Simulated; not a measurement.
# SrTiO3 (I4/mcm): G0W0 on DFT+U starts

How do the start's gap and the G0W0 gap of SrTiO3 (I4/mcm) follow the U on Ti d?

Calculated with an electronic-structure code; G0W0 on a series of starts, plane waves, PAW.

### 1. The starting structure

Symmetry: I4/mcm, No. 140, tetragonal system. The conventional cell has a = 5.511 Å, b = 5.511 Å, c = 7.796 Å, α = 90.00°, β = 90.00°, γ = 90.00°. Sr has 12 O at 2.73 to 2.78 Å nearest. Nearest to Ti lie 6 O at 1.95 Å. Nearest to O lie 2 Ti at 1.95 Å and 4 Sr at 2.76 Å. O has 2 Ti at 1.95 Å and 4 Sr at 2.73 to 2.78 Å nearest. Farther neighbours and most contacts between anions are not listed.

The cell and positions come from the Crystallography Open Database and are kept as given unless a step says otherwise.

### 2. Start PBE

Now the one-shot GW correction: screening in the RPA, then the self-energy of the levels asked for. This step takes PAW set soft_1 files.

This step: G0W0 on PBE, plane waves, PAW; PAW set soft_1.

The input, input.yaml:

```yaml
crystal:
  lattice:
    - [-2.7555, 2.7555, 3.898]
    - [2.7555, -2.7555, 3.898]
    - [2.7555, 2.7555, -3.898]
  atoms:
    - { symbol: Sr, position: [0.75, 0.25, 0.5] }
    - { symbol: Sr, position: [0.25, 0.75, 0.5] }
    - { symbol: Ti, position: [0.0, 0.0, 0.0] }
    - { symbol: Ti, position: [0.5, 0.5, 0.0] }
    - { symbol: O, position: [0.25, 0.25, 0.0] }
    - { symbol: O, position: [0.75, 0.75, 0.0] }
    - { symbol: O, position: [0.7451, 0.2451, 0.9902] }
    - { symbol: O, position: [0.2451, 0.2549, 0.5] }
    - { symbol: O, position: [0.2549, 0.7549, 0.0098] }
    - { symbol: O, position: [0.7549, 0.7451, 0.5] }
kpoints:
  mp_grid: { grid: [4, 4, 4] }
hamiltonian:
  xc: pbe
  pseudopotentials: { kind: paw, paw: { folder: soft_1 } }
scf:
  occupations: { method: fixed }
gw:
  n_empty_bands: 493
  ecut_chi: 150.0
  qp_bands: [v3, c3]
  qp_kpoints: band_edges
  screening: { model: contour_deformation }
```

Started as:

```sh
$ dft run input.yaml --threads 2 --pin off --max-ram 73728MiB --backend cuda --events-out ev --progress --plain --runs-dir out --devices 1 --max-vram 13GiB
```

Numbers of over 12 decimals in the logs are rounded to 6 here.

Output:

```text
GPUs: using 1 of 1 available (devices: 1).
Engine: dft, x86_64-unknown-linux-gnu
Pseudopotentials: kind: paw
Pseudopotential: Sr, paw, valence charge 10, recommended cutoff 420 eV (normal), soft_1/Sr.paw
Pseudopotential: Ti, paw, valence charge 12, recommended cutoff 420 eV (normal), soft_1/Ti.paw
Pseudopotential: O, paw, valence charge 6, recommended cutoff 420 eV (normal), soft_1/O.paw
Functional definition: PBE
  parameter kappa = 0.804
  parameter beta = 0.066725
  exchange = pbe_x(kappa = kappa, mu = beta*pi^2/3)
  correlation = pbe_c(beta = beta)
device memory: the entry about to start is reckoned to put 1.9 GiB on a device that reports 44.7 GiB free (of which the cap on the GPU budget leaves the run 13.0 GiB)
GPU FFT provider: cuFFT
GPU libraries: cuBLAS 13.8.2, cuFFT 12.4.0, cuSOLVER 12.3.4
Crystal: 10 atoms, lattice volume = 118.387 Å³
Basis set: ecut = 420 eV, 2277 PW (Γ)
Bands: 50, of which v1, the nominal top of the filled ones, is band 40 counted from 1 (39 counted from 0)
Symmetry: 16 space group operations
Space group: I4/mcm (ITA 140), of the structure as read, at distance tolerance 4.9e-5 Å
k-points: 13 of 64
Non-local potential: Sr, projectors of the file, l = 0: 3, l = 1: 2, l = 2: 2
Non-local potential: Ti, projectors of the file, l = 0: 3, l = 1: 2, l = 2: 3, l = 3: 1
Non-local potential: O, projectors of the file, l = 0: 2, l = 1: 2, l = 2: 1
PAW form: soft (Blöchl's): semilocal exchange-correlation on the pseudo side does not see the compensation charge
PAW one-centre angular grid: Sr, 110 points (default); XC on 64 Gauss nodes
PAW one-centre angular grid: Ti, 590 points (default); XC on 64 Gauss nodes
PAW one-centre angular grid: O, 110 points (default); XC on 64 Gauss nodes
Initial density: superposition of atomic densities (chi_scale 0.1, normalization cell, long waves kept (reshape's long-wave potential 0.00 eV rms))
Initial wavefunctions: pseudopotential atomic-orbital guess
GPU buffer pool allocated for 64000 grid points (all kernels)
GPU transforms: local potential and band sums: pruned to the plane-wave sphere, on 40×40×40
Functional: x = pbe(κ = 0.804, μ = 0.219515), c = pbe(β = 0.066725)
SCF iter   1: F=—  HF=-15509.246466 eV  |F-HF|=—  |Δ(HF+E_count)|=         —  Δρ=4.98e-2  dr2=2.85e0  ethr=3.10e-3  ⟨swp⟩=4.8  Hψ=2375  notcnv=0  defer=69
preconditioner: auto → Resta (q_TF=auto, 2.556 Å⁻¹)  ε∞=5.2  [insulator: Δε(μ)=2.242 eV  Ē_g=12.882 eV  n_scr=26 (ndim 8)  ℏωp=26.4 eV  f_vac=0.000  ε∞_Penn≈5.2]
SCF iter   2: F=—  HF=-15508.985245 eV  |F-HF|=—  |Δ(HF+E_count)|=   2.61e-1  Δρ=2.76e-2  dr2=7.77e-1  ethr=3.10e-3  ⟨swp⟩=2.7  Hψ=873  notcnv=0  defer=52
SCF iter   3: F=—  HF=-15508.993691 eV  |F-HF|=—  |Δ(HF+E_count)|=   8.45e-3  Δρ=1.64e-2  dr2=3.17e-1  ethr=9.71e-4  ⟨swp⟩=2.5  Hψ=1168  notcnv=0  defer=79
SCF iter   4: F=—  HF=-15508.964697 eV  |F-HF|=—  |Δ(HF+E_count)|=   2.90e-2  Δρ=5.52e-3  dr2=2.51e-2  ethr=3.96e-4  ⟨swp⟩=2.7  Hψ=1018  notcnv=0  defer=92
SCF iter   5: F=—  HF=-15508.972012 eV  |F-HF|=—  |Δ(HF+E_count)|=   7.32e-3  Δρ=1.38e-3  dr2=1.68e-3  ethr=3.14e-5  ⟨swp⟩=2.5  Hψ=1106  notcnv=0  defer=88
SCF iter   6: F=—  HF=-15508.973321 eV  |F-HF|=—  |Δ(HF+E_count)|=   1.31e-3  Δρ=2.96e-4  dr2=9.25e-5  ethr=2.10e-6  ⟨swp⟩=2.2  Hψ=1072  notcnv=0  defer=97
SCF iter   7: F=—  HF=-15508.973475 eV  |F-HF|=—  |Δ(HF+E_count)|=   1.54e-4  Δρ=1.13e-4  dr2=1.66e-5  ethr=1.16e-7  ⟨swp⟩=2.0  Hψ=1089  notcnv=0  defer=54
SCF iter   8: F=—  HF=-15508.973478 eV  |F-HF|=—  |Δ(HF+E_count)|=   2.39e-6  Δρ=7.50e-5  dr2=5.49e-6  ethr=2.08e-8  ⟨swp⟩=2.0  Hψ=991  notcnv=0  defer=51
SCF iter   9: F=—  HF=-15508.973477 eV  |F-HF|=—  |Δ(HF+E_count)|=   6.70e-7  Δρ=1.71e-5  dr2=3.19e-7  ethr=6.87e-9  ⟨swp⟩=2.0  Hψ=969  notcnv=0  defer=51
SCF iter  10: F=-15508.973477 eV  HF=-15508.973477 eV  |F-HF|=9.86e-10  |Δ(HF+E_count)|=   4.44e-8  Δρ=2.51e-6  dr2=5.85e-9  ethr=1.25e-10  ⟨swp⟩=14.2  Hψ=3135  notcnv=0
[...]
NSCF: frozen V_eff on 1 k-points
device memory: the entry about to start is reckoned to put 0.8 GiB on a device that reports 27.1 GiB free (of which the cap on the GPU budget leaves the run 13.0 GiB)
NSCF: frozen V_eff on 1 k-points
SCF converged after 10 iterations
Free energy (F): -15508.973477 eV
Harris-Foulkes:  -15508.973477 eV  (|F-HF|=9.86e-10)
Internal energy: -15508.973477 eV  (E = F + TS)
E sigma→0 (E₀):  -15508.973477 eV
Fermi energy:    10.043385 eV
--- Per-component energies (eV) ---
  E_band       = -405.000100
  E_kinetic    = 2045.852604
  E_local      = -4895.689870  (includes V_loc(G=0)·N_el)
  E_nonlocal   = 894.332490
  E_hartree    = 1698.608088
  E_xc         = -1021.393177
  E_vxc        = -1162.197201  (∫ρ·V_xc dr)
  E_paw        = -8436.224514  (= ΣΔE_a)
  E_vpaw       = -684.517664  (= ΣTr[D̂ρ^β])
  E_aug_tail   = 0.004540  (compensation charges beyond the density's cutoff)
  E_ewald      = -5794.463639
  E_smearing   = -0.000000  (= −TS)
  E_closure    = 0.000000  (closes the sum)
  Σ components = -15508.973477   (vs F -15508.973477, Δ=0.00e0)
--- Band table (eV; the first three rows and the last of 13) ---
  k-point 0: bands = [... 36 lower, 9.7118, 10.0374, 10.0434, 10.0434, 11.9490, 11.9490, 11.9497, 14.4103, ... 6 higher]
  k-point 1: bands = [... 36 lower, 9.3774, 9.4677, 9.4679, 10.0005, 12.0301, 13.0123, 13.0135, 14.1703, ... 6 higher]
  k-point 2: bands = [... 36 lower, 8.4918, 9.3325, 9.3328, 9.9577, 12.1155, 13.8811, 13.8818, 13.8886, ... 6 higher]
  k-point 12: bands = [... 36 lower, 8.4873, 9.3349, 9.3349, 9.9569, 12.1170, 13.8647, 13.8647, 13.9100, ... 6 higher]
--- G₀W₀: contour deformation, 7 samples at zero and on the imaginary axis and 2 off it, 64 q-points, 493 empty bands' worth ---
  eigenvalues of the whole cell's RPA ε∞ on this k-mesh (on a slab, of 1 + 4πα/V) = 6.1386, 6.1386, 6.1391; static W/v taken at q = 0 is 0.162900
  bands read: the sum over 533 bands ends inside a degenerate multiplet in 2 slots, whose members it reads at an even weight; the widest, k=5: bands 533 to 534 (counted from 1) at 1/2 each
  gw.qp_kpoints: band_edges: 11 of 13 stored k-points solved, in 1 pass; an edge of the gap read off the rows below is read off those points alone
    valence top: of the k-points left out ik 10 came nearest to being solved in a further pass, in band 40 (counted from 1, as in the quasiparticle table): it holds the edge there only if its correction is more favourable than any solved in that band by at least 0.522 eV; those differ by 0.055 eV
    conduction bottom: of the k-points left out ik 10 came nearest to being solved in a further pass, in band 41 (counted from 1, as in the quasiparticle table): it holds the edge there only if its correction is more favourable than any solved in that band by at least 1.021 eV; those differ by 0.060 eV
    ik  band        ε_KS         Σx   Σc(E_QP)       V_xc       Z   E_QP_lin       E_QP  E_QP is
     0    38     10.0374   -26.0717     4.6602   -21.0095  0.7192     9.6321     9.6354  root
     0    39     10.0434   -26.0828     4.6583   -21.0235  0.7192     9.6391     9.6424  root
     0    40     10.0434   -26.0828     4.6583   -21.0235  0.7192     9.6391     9.6424  root
     0    41     11.9490   -12.6561    -6.4815   -20.2897  0.7405    13.1275    13.1012  root
     0    42     11.9490   -12.6561    -6.4815   -20.2897  0.7405    13.1275    13.1012  root
     0    43     11.9497   -12.6515    -6.4864   -20.2911  0.7404    13.1292    13.1028  root
     1    38      9.4677   -26.1181     4.4180   -21.2874  0.7266     9.0516     9.0550  root
     1    39      9.4679   -26.1193     4.4181   -21.2885  0.7266     9.0518     9.0551  root
     1    40     10.0005   -25.9942     4.6581   -20.9305  0.7189     9.5916     9.5949  root
     1    41     12.0301   -12.8013    -6.5979   -20.5730  0.7373    13.2320    13.2038  root
     1    42     13.0123   -14.2140    -6.4916   -21.8726  0.7169    14.2128    14.1793  root
     1    43     13.0135   -14.2168    -6.4919   -21.8761  0.7168    14.2143    14.1808  root
     2    38      9.3325   -26.1082     4.5149   -21.1584  0.7255     8.8938     8.8976  root
     2    39      9.3328   -26.1083     4.5151   -21.1583  0.7255     8.8941     8.8979  root
[...]
12    39      9.3349   -26.1080     4.5149   -21.1584  0.7255     8.8964     8.9002  root
    12    40      9.9569   -25.9047     4.6563   -20.8381  0.7186     9.5432     9.5466  root
    12    41     12.1170   -12.9738    -6.7239   -20.8948  0.7337    13.3444    13.3142  root
    12    42     13.8647   -14.8392    -7.1462   -23.2043  0.6921    15.1318    15.0837  root
    12    43     13.8647   -14.8392    -7.1462   -23.2043  0.6921    15.1318    15.0837  root
```

Wall time 28 s (1 × NVIDIA H100 80GB HBM3 (shared by 6 runs) with 2 threads of AMD EPYC 7R13 (Zen 3), shared host); peak memory 2 GiB.

This step gave:

```
bands summed                                 : 533
RPA ε∞ on this mesh (eigenvalues)            : 6.139, 6.139, 6.139
plane waves in the screening matrix          : 531
q-points in the mesh                         : 64
G0W0 gap on the mesh                         : 3.459 eV
k of the valence top                         : 0, 0, 0
k of the conduction bottom                   : 0, 0, 0
starting gap on the mesh                     : 1.906 eV
Z at the valence top                         : 0.7192
Z at the conduction bottom                   : 0.7405
least direct G0W0 gap on the computed points : 3.459 eV
```

The gap on the mesh goes from 1.91 eV to 3.46 eV, a correction of +1.55 eV. Between the two edge states, bare exchange in place of the xc potential would open the gap by 12.69 eV, and correlation takes back 11.14 eV.

### 3. Start PBE+U(Ti-d,2)

A Hubbard term shifts the chosen shell in the start, and with it the screening and the orbitals.

This step: G0W0 on PBE+U, plane waves, PAW; PAW set soft_1.

Changes to input.yaml since step 2:

```diff
@@ -20,2 +20,5 @@
   xc: pbe
+  hubbard:
+    projectors: ortho-atomic
+    sites: [{ species: Ti, l: d, u_eff: 2.0 }]
   pseudopotentials: { kind: paw, paw: { folder: soft_1 } }
```

Output:

```text
GPUs: using 1 of 1 available (devices: 1).
[...]
GPU FFT provider: cuFFT
GPU libraries: cuBLAS 13.8.2, cuFFT 12.4.0, cuSOLVER 12.3.4
Crystal: 10 atoms, lattice volume = 118.387 Å³
Basis set: ecut = 420 eV, 2277 PW (Γ)
Bands: 50, of which v1, the nominal top of the filled ones, is band 40 counted from 1 (39 counted from 0)
[... 1 set-up line left out ...]
[...]
k-points: 13 of 64
[...]
GPU buffer pool allocated for 64000 grid points (all kernels)
[...]
SCF iter   1: F=—  HF=-15505.922459 eV  |F-HF|=—  |Δ(HF+E_count)|=         —  Δρ=5.54e-2  dr2=4.06e0  ethr=3.10e-3  ⟨swp⟩=4.8  Hψ=2414  notcnv=0  defer=63
[...]
SCF iter  10: F=-15505.438256 eV  HF=-15505.438256 eV  |F-HF|=3.59e-8  |Δ(HF+E_count)|=   8.23e-8  Δρ=7.12e-6  dr2=5.02e-8  ethr=1.25e-10  ⟨swp⟩=12.5  Hψ=3263  notcnv=0
SCF 1 converged in 10 iterations: F = -15505.438256 eV  dr2 = 5.02e-8
[...]
Occupation matrices written to <dir>
[...]
0    38     10.1224   -26.1329     4.6668   -21.0105  0.7252     9.6629     9.6668  root
     0    39     10.1288   -26.1464     4.6664   -21.0251  0.7252     9.6700     9.6739  root
     0    40     10.1288   -26.1464     4.6664   -21.0251  0.7252     9.6700     9.6739  root
     0    41     12.2614   -12.5493    -6.4671   -19.7792  0.7413    13.0344    13.0241  root
     0    42     12.2614   -12.5493    -6.4671   -19.7792  0.7413    13.0344    13.0241  root
     0    43     12.2620   -12.5464    -6.4709   -19.7807  0.7413    13.0357    13.0254  root
     1    38      9.5223   -26.1250     4.4183   -21.2384  0.7318     9.0500     9.0541  root
     1    39      9.5224   -26.1263     4.4183   -21.2397  0.7318     9.0502     9.0542  root
[...]
12    40     10.0412   -25.9642     4.6622   -20.8377  0.7247     9.5727     9.5769  root
    12    41     12.4219   -12.8682    -6.7037   -20.3797  0.7346    13.2418    13.2296  root
    12    42     14.0639   -14.6696    -7.1433   -22.7828  0.6959    15.0605    15.0338  root
    12    43     14.0639   -14.6696    -7.1433   -22.7828  0.6959    15.0605    15.0338  root
[key lines of the parts left out:]
SCF converged after 10 iterations
Free energy (F): -15505.438256 eV
Fermi energy:    10.128821 eV
```

Elapsed: 31 s, on 1 × NVIDIA H100 80GB HBM3 (shared by 6 runs) with 2 threads; peak memory 2 GiB.

This step gave:

```yaml
bands_summed: 533
rpa_eps_infinity_on_this_mesh_eigenvalues: 5.770, 5.770, 5.770
plane_waves_in_the_screening_matrix: 531
q_points_in_the_mesh: 64
g0w0_gap_on_the_mesh: 3.350 eV
k_of_the_valence_top: 0, 0, 0
k_of_the_conduction_bottom: 0, 0, 0
starting_gap_on_the_mesh: 2.133 eV
z_at_the_valence_top: 0.7252
z_at_the_conduction_bottom: 0.7413
least_direct_g0w0_gap_on_the_computed_points: 3.350 eV
```

Against the run with 4×4×4 mesh, 493 empty bands, screening to 150 eV, PAW set soft_1 files on PBE, the gap moves by −0.11 eV, while the start moved by +0.23 eV.

### 4. Start PBE+U(Ti-d,5)

Changes to input.yaml since step 3:

```diff
@@ -22,3 +22,3 @@
     projectors: ortho-atomic
-    sites: [{ species: Ti, l: d, u_eff: 2.0 }]
+    sites: [{ species: Ti, l: d, u_eff: 5.0 }]
   pseudopotentials: { kind: paw, paw: { folder: soft_1 } }
```

Output:

```text
GPUs: using 1 of 1 available (devices: 1).
[...]
GPU FFT provider: cuFFT
GPU libraries: cuBLAS 13.8.2, cuFFT 12.4.0, cuSOLVER 12.3.4
Crystal: 10 atoms, lattice volume = 118.387 Å³
Basis set: ecut = 420 eV, 2277 PW (Γ)
Bands: 50, of which v1, the nominal top of the filled ones, is band 40 counted from 1 (39 counted from 0)
[... 1 set-up line left out ...]
[...]
k-points: 13 of 64
[...]
1    39      9.6089   -26.1381     4.4152   -21.1637  0.7401     9.0444     9.0496  root
[...]
12    40     10.1733   -26.0617     4.6694   -20.8376  0.7344     9.6133     9.6186  root
    12    41     12.9572   -12.6977    -6.6794   -19.5174  0.7358    13.0978    13.0974  root
    12    42     14.3675   -16.4562    -6.4679   -23.9700  0.7351    15.4323    15.4133  root
    12    43     14.4243   -14.3775    -7.1512   -22.0378  0.7015    14.9393    14.9333  root
[key lines of the parts left out:]
SCF converged after 10 iterations
Free energy (F): -15500.336677 eV
Fermi energy:    10.262345 eV
```

The job ended after 27 s (1 × NVIDIA H100 80GB HBM3 (shared by 6 runs) with 2 threads; peak memory 1.9 GiB; 31 s of CPU time).

This step gave:

```
bands summed                                 : 533
RPA ε∞ on this mesh (eigenvalues)            : 5.296, 5.296, 5.296
plane waves in the screening matrix          : 531
G0W0 gap on the mesh                         : 3.185 eV
k of the valence top                         : 0, 0, 0
k of the conduction bottom                   : 0, 0, 0
starting gap on the mesh                     : 2.546 eV
least direct G0W0 gap on the computed points : 3.185 eV
```

Against the run with 4×4×4 mesh, 493 empty bands, screening to 150 eV, PAW set soft_1 files on PBE+U(Ti-d,2), the gap moves by −0.16 eV, while the start moved by +0.41 eV.

### 5. Start PBE+U(Ti-d,6)

Changes to input.yaml since step 4:

```diff
@@ -22,3 +22,3 @@
     projectors: ortho-atomic
-    sites: [{ species: Ti, l: d, u_eff: 5.0 }]
+    sites: [{ species: Ti, l: d, u_eff: 6.0 }]
   pseudopotentials: { kind: paw, paw: { folder: soft_1 } }
```

Output:

```text
GPUs: using 1 of 1 available (devices: 1).
[...]
GPU FFT provider: cuFFT
GPU libraries: cuBLAS 13.8.2, cuFFT 12.4.0, cuSOLVER 12.3.4
Crystal: 10 atoms, lattice volume = 118.387 Å³
Basis set: ecut = 420 eV, 2277 PW (Γ)
Bands: 50, of which v1, the nominal top of the filled ones, is band 40 counted from 1 (39 counted from 0)
[... 1 set-up line left out ...]
[...]
k-points: 13 of 64
[...]
1    39      9.6388   -26.1431     4.4133   -21.1383  0.7429     9.0418     9.0474  root
[...]
12    40     10.2183   -26.0962     4.6714   -20.8378  0.7376     9.6256     9.6313  root
    12    41     13.1607   -12.6385    -6.6713   -19.2035  0.7362    13.0546    13.0543  root
    12    42     14.3429   -16.5034    -6.3899   -23.8491  0.7372    15.3136    15.2986  root
    12    43     14.5650   -14.2701    -7.1559   -21.7547  0.7033    14.8961    14.8937  root
[key lines of the parts left out:]
SCF converged after 10 iterations
Free energy (F): -15498.695608 eV
Fermi energy:    10.307949 eV
```

Run time: 23 s. Hardware: 1 × NVIDIA H100 80GB HBM3 (shared by 6 runs) with 2 threads; peak memory 1.9 GiB; 29 s of CPU time.

Numbers from this step:

```yaml
bands_summed: 533
rpa_eps_infinity_on_this_mesh_eigenvalues: 5.158, 5.158, 5.158
plane_waves_in_the_screening_matrix: 531
g0w0_gap_on_the_mesh: 3.132 eV
k_of_the_valence_top: 0, 0, 0
k_of_the_conduction_bottom: 0, 0, 0
starting_gap_on_the_mesh: 2.708 eV
least_direct_g0w0_gap_on_the_computed_points: 3.132 eV
```

Against the run with 4×4×4 mesh, 493 empty bands, screening to 150 eV, PAW set soft_1 files on PBE+U(Ti-d,5), the gap moves by −0.05 eV, while the start moved by +0.16 eV.

### 6. The series

All with 4×4×4 mesh, 493 empty bands, screening to 150 eV, PAW set soft_1 files. Times are wall times on 1 × NVIDIA H100 80GB HBM3 (shared by 6 runs) with 2 threads of AMD EPYC 7R13 (Zen 3), shared host, good to a factor of about two.

```
U on Ti d (eV)  starting gap (eV)  G0W0 gap (eV)  shift (eV)  mean RPA ε∞  time
             0               1.91           3.46       +1.55         6.14  28 s
             2               2.13           3.35       +1.22         5.77  31 s
             5               2.55           3.19       +0.64         5.30  27 s
             6               2.71           3.13       +0.42         5.16  23 s
```

### 7. Results

| Property | Result |
| --- | --- |
| PBE | start 1.91 eV, G0W0 3.46 eV |
| PBE+U(Ti-d,2) | start 2.13 eV, G0W0 3.35 eV |
| PBE+U(Ti-d,5) | start 2.55 eV, G0W0 3.19 eV |
| PBE+U(Ti-d,6) | start 2.71 eV, G0W0 3.13 eV |
| known limits | not at the basis limit; no spin-orbit coupling |

In words: From 0 to 6 eV the starting gap changes by +0.80 eV and the G0W0 gap by −0.33 eV, while the mean ε∞ goes from 6.14 to 5.16. The correction stays positive over the whole series, so no start here reproduces itself. Bands and cutoff are finite, so the gap is not at the basis limit. The miss can reach some tenths of an eV and take either sign; the mesh is an error of its own. The many-body steps are scalar-relativistic: spin-orbit coupling is not in them.

[Paths, hosts, dates, memory and timing lines, banners, echoed tables and standing remarks are left out of the program output.]

[Logs are printed without paths, hosts, clocks, repeated set-up lines and the standing remarks that a program may print on its own settings, such as how far it seeks lower states.]

[Runs of the session that timed out or met a known fault of the program may be left out.]

[Cells called generated may have been cut or substituted from an entry of the Crystallography Open Database or the Materials Project.]

[Hosts, paths, dates, database ids (printed as entryN), source tags and the programs' standing remarks are cut or masked in the printed files.]
